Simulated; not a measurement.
# Is Tc (P6_3/mmc) a stable metal?

The plan: relax Tc (P6_3/mmc), check its phonons, and, if the lattice is stable, compute its Eliashberg function and ρ(T).

Main program and level: unnamed code; DFT PBE, scalar-relativistic, plane waves, PAW.

Most raw output is cut from this account.

## Step 1: Starting point

It takes space group P6_3/mmc (No. 194, hexagonal). Conventional cell: a = 2.740 Å, b = 2.740 Å, c = 4.398 Å, α = 90.00°, β = 90.00°, γ = 120.00°. Nearest to Tc lie 12 Tc at 2.71 to 2.74 Å.

## Step 2: Relaxing cell and atoms

Lattice constant and positions set the bands and the force constants, so the cell is relaxed first.

File input.yaml:

```yaml
crystal:
  lattice:
    - [2.74, 0.0, 0.0]
    - [-1.37, 2.3729096064, 0.0]
    - [0.0, 0.0, 4.398]
  atoms:
    - { symbol: Tc, position: [0.3333333333, 0.6666666667, 0.25] }
    - { symbol: Tc, position: [0.6666666667, 0.3333333333, 0.75] }
kpoints:
  mp_grid: { grid: [12, 12, 8] }
hamiltonian:
  xc: pbe
scf:
  occupations: { method: gaussian, width: 0.1 }
output:
  forces: true
  stress: true
  eigenvalues: true
  write_density: true
  write_potential: true
  elf: true
  volumetric_format: npy
relax:
  adjacent_minimum: "off"
  f_tol: 0.005
  max_steps: 80
  cell: { stress_tol: 0.05 }
```

Launch:

```sh
> dft run input.yaml --threads 4 --pin off --max-ram 10240MiB --backend cpu --events-out ev --progress --plain --runs-dir out
```

It took 5.2 s on 4 threads of Arm Neoverse V1, shared host; peak memory 0.37 GiB; 20 s of CPU time.

Step by step:

```
step  energy less that of the first step (eV)  largest force component (eV/Å)  pressure (GPa)  volume (Å³)
   1                                   0.0000                          0.0000            2.89        28.59
   2                                   0.0027                          0.0000           -4.04        29.27
   3                                  -0.0026                          0.0000           -0.09        28.88
   4                                  -0.0026                          0.0000            0.00        28.87
  5*                                  -0.0026                          0.0000            0.00        28.87
```

Relaxation steps marked * repeat the geometry before them on a plane-wave basis chosen anew for their cell, so energy and pressure can jump there. Relaxation step 2 was tried and not accepted.

Forces are held to the 24 operations that the run works with; a distortion that breaks them can't arise in this run.

```csv
"conventional cell, symmetrised",before,after,change
a (Å),2.740,2.751,+0.4 %
b (Å),2.740,2.751,+0.4 %
c (Å),4.398,4.403,+0.1 %
volume (Å³/atom),14.30,14.43,+1.0 %
```

Final coordinates:

```xyz
2
Lattice="2.7513 0.0000 0.0000 -1.3757 2.3827 0.0000 0.0000 0.0000 4.4034" Properties=species:S:1:pos:R:3 pbc="T T T"
Tc    0.0000    1.5885    1.1008
Tc    1.3757    0.7942    3.3025
```

This step gave:

* pressure: -8.28e-4 GPa
* volume per atom: 14.43 Å³
* metallic on mesh: yes
* gap on the k-mesh: 0 eV

Electrostatic potential energy in the ac plane at fractional y = 0.333, with atoms of Tc within 0.2 Å of it. With pseudopotentials it is smooth inside the atoms' cores, unlike the true potential.

Ten even steps from '_' (-113 eV) to '@' (23 eV):
```
@@@@@@@@@@@@@@@@%%%%%%@@@@@@
@@@@@@@@@@@@@@%%##****##%%@@
@@@@@@@@@@@@%%**==----++##%%
@@@@@@@@@@%%**--..____::++##
%%@@@@@@@@%%++::________--**
%%@@@@@@@@%%++..________--**
%%@@@@@@@@%%**::________==##
@@@@@@@@@@%%##++::....--**%%
@@@@@@@@@@@@%%##**++++**##%%
@@@@@@@@@@@@@@%%%%%%%%%%@@@@
@@@@@@@@@@@@@@@@@@@@@@@@@@@@
@@@@@@@@@@@@@@@@@@@@@@@@@@@@
@@@@@@@@@@@@@@@@@@@@@@@@@@@@
@@@@@@@@@@@@@@@@@@@@@@@@@@@@
@@%%%%%%%%@@@@@@@@@@@@@@@@@@
%%%%%%%%%%@@@@@@@@@@@@@@@@@@
%%%%####%%%%@@@@@@@@@@@@@@@@
%%%%####%%%%@@@@@@@@@@@@@@@@
@@%%%%%%%%@@@@@@@@@@@@@@@@@@
@@@@%%%%@@@@@@@@@@@@@@@@@@@@
@@@@@@@@@@@@@@@@@@@@@@@@@@@@
@@@@@@@@@@@@@@@@@@@@@@@@@@@@
@@@@@@@@@@@@@@@@@@@@@@@@@@@@
```
Columns run along a (2.8 Å; values clipped at the 3rd and 97th percentile), rows up along c (4.4 Å). Atoms in or near the plane, at fractional coordinates: Tc at (0.67, 0.75).

Valence density in the ac plane at fractional y = 0.333, with atoms of Tc within 0.2 Å of it. It is the smooth field of the valence electrons, not physical close to the nuclei.

Ten even steps from '0' (0.3 e/Å³) to '9' (7.5 e/Å³):
```
00000000000000
00000001232210
00000013576521
00000026999852
00000148999962
00000148988973
00000137999962
00000024788631
00000012344310
00000000111100
00000000000000
00000000000000
00000000000000
00000000000000
00110000000000
01111000000000
01221000000000
01211000000000
01111000000000
00000000000000
00000000000000
00000000000000
00000000000000
```
Columns run along a (2.8 Å), rows up along c (4.4 Å). Atoms in or near the plane, at fractional coordinates: Tc at (0.67, 0.75).

ELF in the ac plane at fractional y = 0.333, with atoms of Tc within 0.2 Å of it. It is the smooth field of the valence electrons, not physical close to the nuclei.

Ten even steps from '_' (0.18) to '@' (0.75):
```
..::::::::......::::::......
__..::::..__..==**####**--..
....::::....==%%@@@@@@@@##--
....::....--##@@@@%%%%@@@@**
::..::....==%%@@**::--%%@@##
--..::....==%%@@++__..##@@##
::..::....--%%@@%%++**@@@@##
....::..__::**@@@@@@@@@@%%==
__..::::....--**%%@@@@%%++::
..::::::......::==++++--..__
::::::::::..................
::........::::::........::::
..________..::::--------::::
____..........::--------::..
..::----::......::----::..__
::==++++==::....::::::......
--++****==::......::::..__..
::==++++==::......::::..__..
..--====--......::----::..__
....::::......::--------....
__________..::::--------::..
..______....::::::::::::::::
::........::......____....::
```
Columns run along a (2.8 Å), rows up along c (4.4 Å). Atoms in or near the plane, at fractional coordinates: Tc at (0.67, 0.75).

The largest force is now zero by symmetry and the largest stress component 0.012 GPa.

## Step 3: Tight relaxation

No force is left; the cell is relaxed once more with another smearing and tight thresholds.

File input.yaml:

```yaml
crystal:
  lattice:
    - [2.7513499493, 0.0, 0.0]
    - [-1.3756749747, 2.3827389508, 0.0]
    - [0.0, 0.0, 4.4033543923]
  atoms:
    - { symbol: Tc, position: [0.3333333333, 0.6666666667, 0.25] }
    - { symbol: Tc, position: [0.6666666667, 0.3333333333, 0.75] }
kpoints:
  mp_grid: { grid: [12, 12, 8] }
hamiltonian:
  xc: pbe
scf:
  occupations: { method: methfessel_paxton, width: 0.2 }
output:
  forces: true
  stress: true
  eigenvalues: true
relax:
  adjacent_minimum: "off"
  f_tol: 0.001
  max_steps: 60
  cell: { stress_tol: 0.01 }
```

Run time: 3.6 s. Hardware: 4 threads; peak memory 0.36 GiB.

Little changed from the start: no atom moved by 0.005 Å and no cell edge by 0.1 %.

Numbers from this step:

```
pressure : 1.22e-4 GPa
```

The largest force is now zero by symmetry and the largest stress component 0.0011 GPa, small enough for phonons.

## Step 4: Phonons: q 2×2×1, k 6×6×4

Before any scattering is computed, the phonons show whether the structure is a minimum.

File input.yaml:

```yaml
crystal:
  lattice:
    - [2.7511682856, 0.0, 0.0]
    - [-1.3755841428, 2.3825816254, 0.0]
    - [0.0, 0.0, 4.4032657861]
  atoms:
    - { symbol: Tc, position: [0.3333333333, 0.6666666667, 0.25] }
    - { symbol: Tc, position: [0.6666666667, 0.3333333333, 0.75] }
kpoints:
  mp_grid: { grid: [6, 6, 4] }
hamiltonian:
  xc: pbe
scf:
  occupations: { method: methfessel_paxton, width: 0.2 }
output:
  eigenvalues: true
phonons:
  method: dfpt
  qmesh: [2, 2, 1]
  temperatures: { t_max: 1000, t_step: 50 }
  qpath:
    path:
      - [[0.0, 0.0, 0.0], [0.5, 0.0, 0.0], [0.33333333, 0.33333333, 0.0], [0.0, 0.0, 0.0], [0.0, 0.0, 0.5], [0.5, 0.0, 0.5], [0.33333333, 0.33333333, 0.5], [0.0, 0.0, 0.5]]
      - [[0.5, 0.0, 0.5], [0.5, 0.0, 0.0]]
      - [[0.33333333, 0.33333333, 0.5], [0.33333333, 0.33333333, 0.0]]
    npoints: 10
  masses: [{ species: Tc, mass: 97.907 }]
```

Wall time 4.7 s (4 threads); peak memory 0.46 GiB.

This step gave:

```yaml
share_of_imaginary_modes_in_the_plain_interpolation_between_solved_wavevectors: 0.0457
highest_frequency_solved_or_plainly_interpolated: 234.5 cm⁻¹
```

Solved on the 2×2×1 mesh alone; all other wavevectors are interpolated, and an axis with one point has no dispersion of its own. Phonon branches along the path, in cm⁻¹:

```
    point  branch 1  branch 2  branch 3  branch 4  branch 5  branch 6
        Γ      -127         0         0         0       133       133
  halfway       -23        77        77       131       153       191
        M        95       112       126       135       217       234
  halfway       109       133       141       152       208       224
        K       127       127       178       189       189       199
  halfway        60        85       100       136       167       197
        Γ      -127         0         0         0       133       133
  halfway      -118       -49        51        51       123       123
        A       -90       -90        94        94        94        94
  halfway        52        52       107       107       173       173
        L       116       116       119       119       226       226
  halfway       122       122       146       146       216       216
        H       127       127       189       189       189       189
  halfway        74        74       120       120       182       182
        A       -90       -90        94        94        94        94
jump to L       116       116       119       119       226       226
  halfway       101       114       124       130       220       232
        M        95       112       126       135       217       234
jump to H       127       127       189       189       189       189
  halfway       127       127       181       189       189       196
        K       127       127       178       189       189       199
```

Among the solved wavevectors the lowest mode, translations apart, is -127 cm⁻¹, imaginary.

## Step 5: Phonons by linear response: q 3×3×2, k 9×9×6

An imaginary mode on so few k-points may come from the sampling, so the phonons are repeated with another q and k mesh.

Changes to input.yaml since step 4:

```diff
@@ -9,3 +9,3 @@
 kpoints:
-  mp_grid: { grid: [6, 6, 4] }
+  mp_grid: { grid: [9, 9, 6] }
 hamiltonian:
@@ -18,3 +18,3 @@
   method: dfpt
-  qmesh: [2, 2, 1]
+  qmesh: [3, 3, 2]
   temperatures: { t_max: 1000, t_step: 50 }
```

The job ended after 38 s (4 threads; peak memory 0.62 GiB).

Numbers from this step:

```yaml
share_of_imaginary_modes_in_the_plain_interpolation_between_solved_wavevectors: 0.001
highest_frequency_solved_or_plainly_interpolated: 234 cm⁻¹
```

Solved on the 3×3×2 mesh alone; all other wavevectors are interpolated. The phonon branches at the labelled points (cm⁻¹):

```csv
point,branch 1,branch 2,branch 3,branch 4,branch 5,branch 6
Γ,-64,0,0,0,141,141
halfway,79,104,126,147,166,190
M,105,137,144,198,222,232
halfway,135,151,153,191,216,223
K,164,165,173,173,211,211
halfway,110,120,131,150,179,197
Γ,-64,0,0,0,141,141
halfway,47,47,128,128,138,148
A,93,93,93,93,208,208
halfway,127,127,152,152,196,196
L,108,108,155,155,231,231
halfway,84,84,174,174,224,224
H,46,46,198,198,213,213
halfway,134,134,154,154,196,196
A,93,93,93,93,208,208
jump to L,108,108,155,155,231,231
halfway,92,146,150,166,225,234
M,105,137,144,198,222,232
jump to H,46,46,198,198,213,213
halfway,124,124,182,182,213,213
K,164,165,173,173,211,211
```

The modes, Tc has structure finer than the step of the table below, so its rows give means over 10 cm⁻¹, whole bins alone (the curve runs from -73.6 to 250 cm⁻¹). Peaks (cm⁻¹: height): 148.6: 0.0879, 215.8: 0.0697.

Phonopy on the run's constants, 21x21x13 mesh, Gaussian sigma 2.3 cm⁻¹. Modes, Tc against wavenumber; means over each step:

```
wavenumber (cm⁻¹)  modes, Tc (1/cm⁻¹/cell)
              -60                   1.0e-4
              -50                   5.6e-5
              -40                   1.7e-4
              -30                   2.1e-4
              -20                   3.3e-5
              -10                   1.3e-6
                0                   5.1e-5
               10                   4.4e-5
               20                   5.3e-4
               30                   7.5e-4
               40                  0.00123
               50                  0.00227
               60                  0.00406
               70                  0.00633
               80                  0.00917
               90                   0.0164
              100                   0.0280
              110                   0.0310
              120                   0.0370
              130                   0.0441
              140                   0.0550
              150                   0.0824
              160                   0.0489
              170                   0.0344
              180                   0.0252
              190                   0.0285
              200                   0.0268
              210                   0.0443
              220                   0.0534
              230                   0.0190
              240                   6.5e-4
```

No LO-TO term; unit eigenvectors of the mass-weighted matrix. Modes at Γ (negative means imaginary):

| mode | frequency (cm⁻¹) | symmetry |
| --- | --- | --- |
| 1 | -63.6 | B1g |
| 2 | 0.0 | unnamed |
| 3 | 0.0 | unnamed |
| 4 | 0.0 | unnamed |
| 5 | 141.3 | E2g |
| 6 | 141.3 | E2g |

Displacements in mode 1 (-63.6 cm⁻¹), the largest set to 1:
```
Tc1  0.00  0.00  1.00
Tc2  0.00  0.00 -1.00
```

Displacements in mode 5 (141.3 cm⁻¹), the largest set to 1:
```
Tc1  1.00  0.00  0.00
Tc2 -1.00  0.00  0.00
```

Among the solved wavevectors the lowest mode, translations apart, is -63.6 cm⁻¹, imaginary.

## Step 6: What came out

* phonon run of the rows without a label of their own: PBE, q 3×3×2, k 9×9×6
* softest mode on the q mesh: -63.6 cm⁻¹ at q = (0, 0, 0)
* highest frequency, solved or plainly interpolated: 234 cm⁻¹

In words: The lattice is dynamically unstable at this level: a mode at q = (0, 0, 0) is imaginary, 63.6i cm⁻¹, so no harmonic coupling constant or resistivity is defined for this structure. These meshes are coarse, and single modes of a metal can move by tens of cm⁻¹ with the k mesh. The phase is known from measured structures, so on meshes this coarse the instability is likely an artefact, or the phase is held by temperature or order that this cell lacks.

[Logs are printed without paths, hosts, clocks, repeated set-up lines and the standing remarks that a program may print on its own settings, such as how far it seeks lower states.]

[Hosts, paths, dates, database ids (printed as entryN), source tags and the programs' standing remarks are cut or masked in the printed files.]
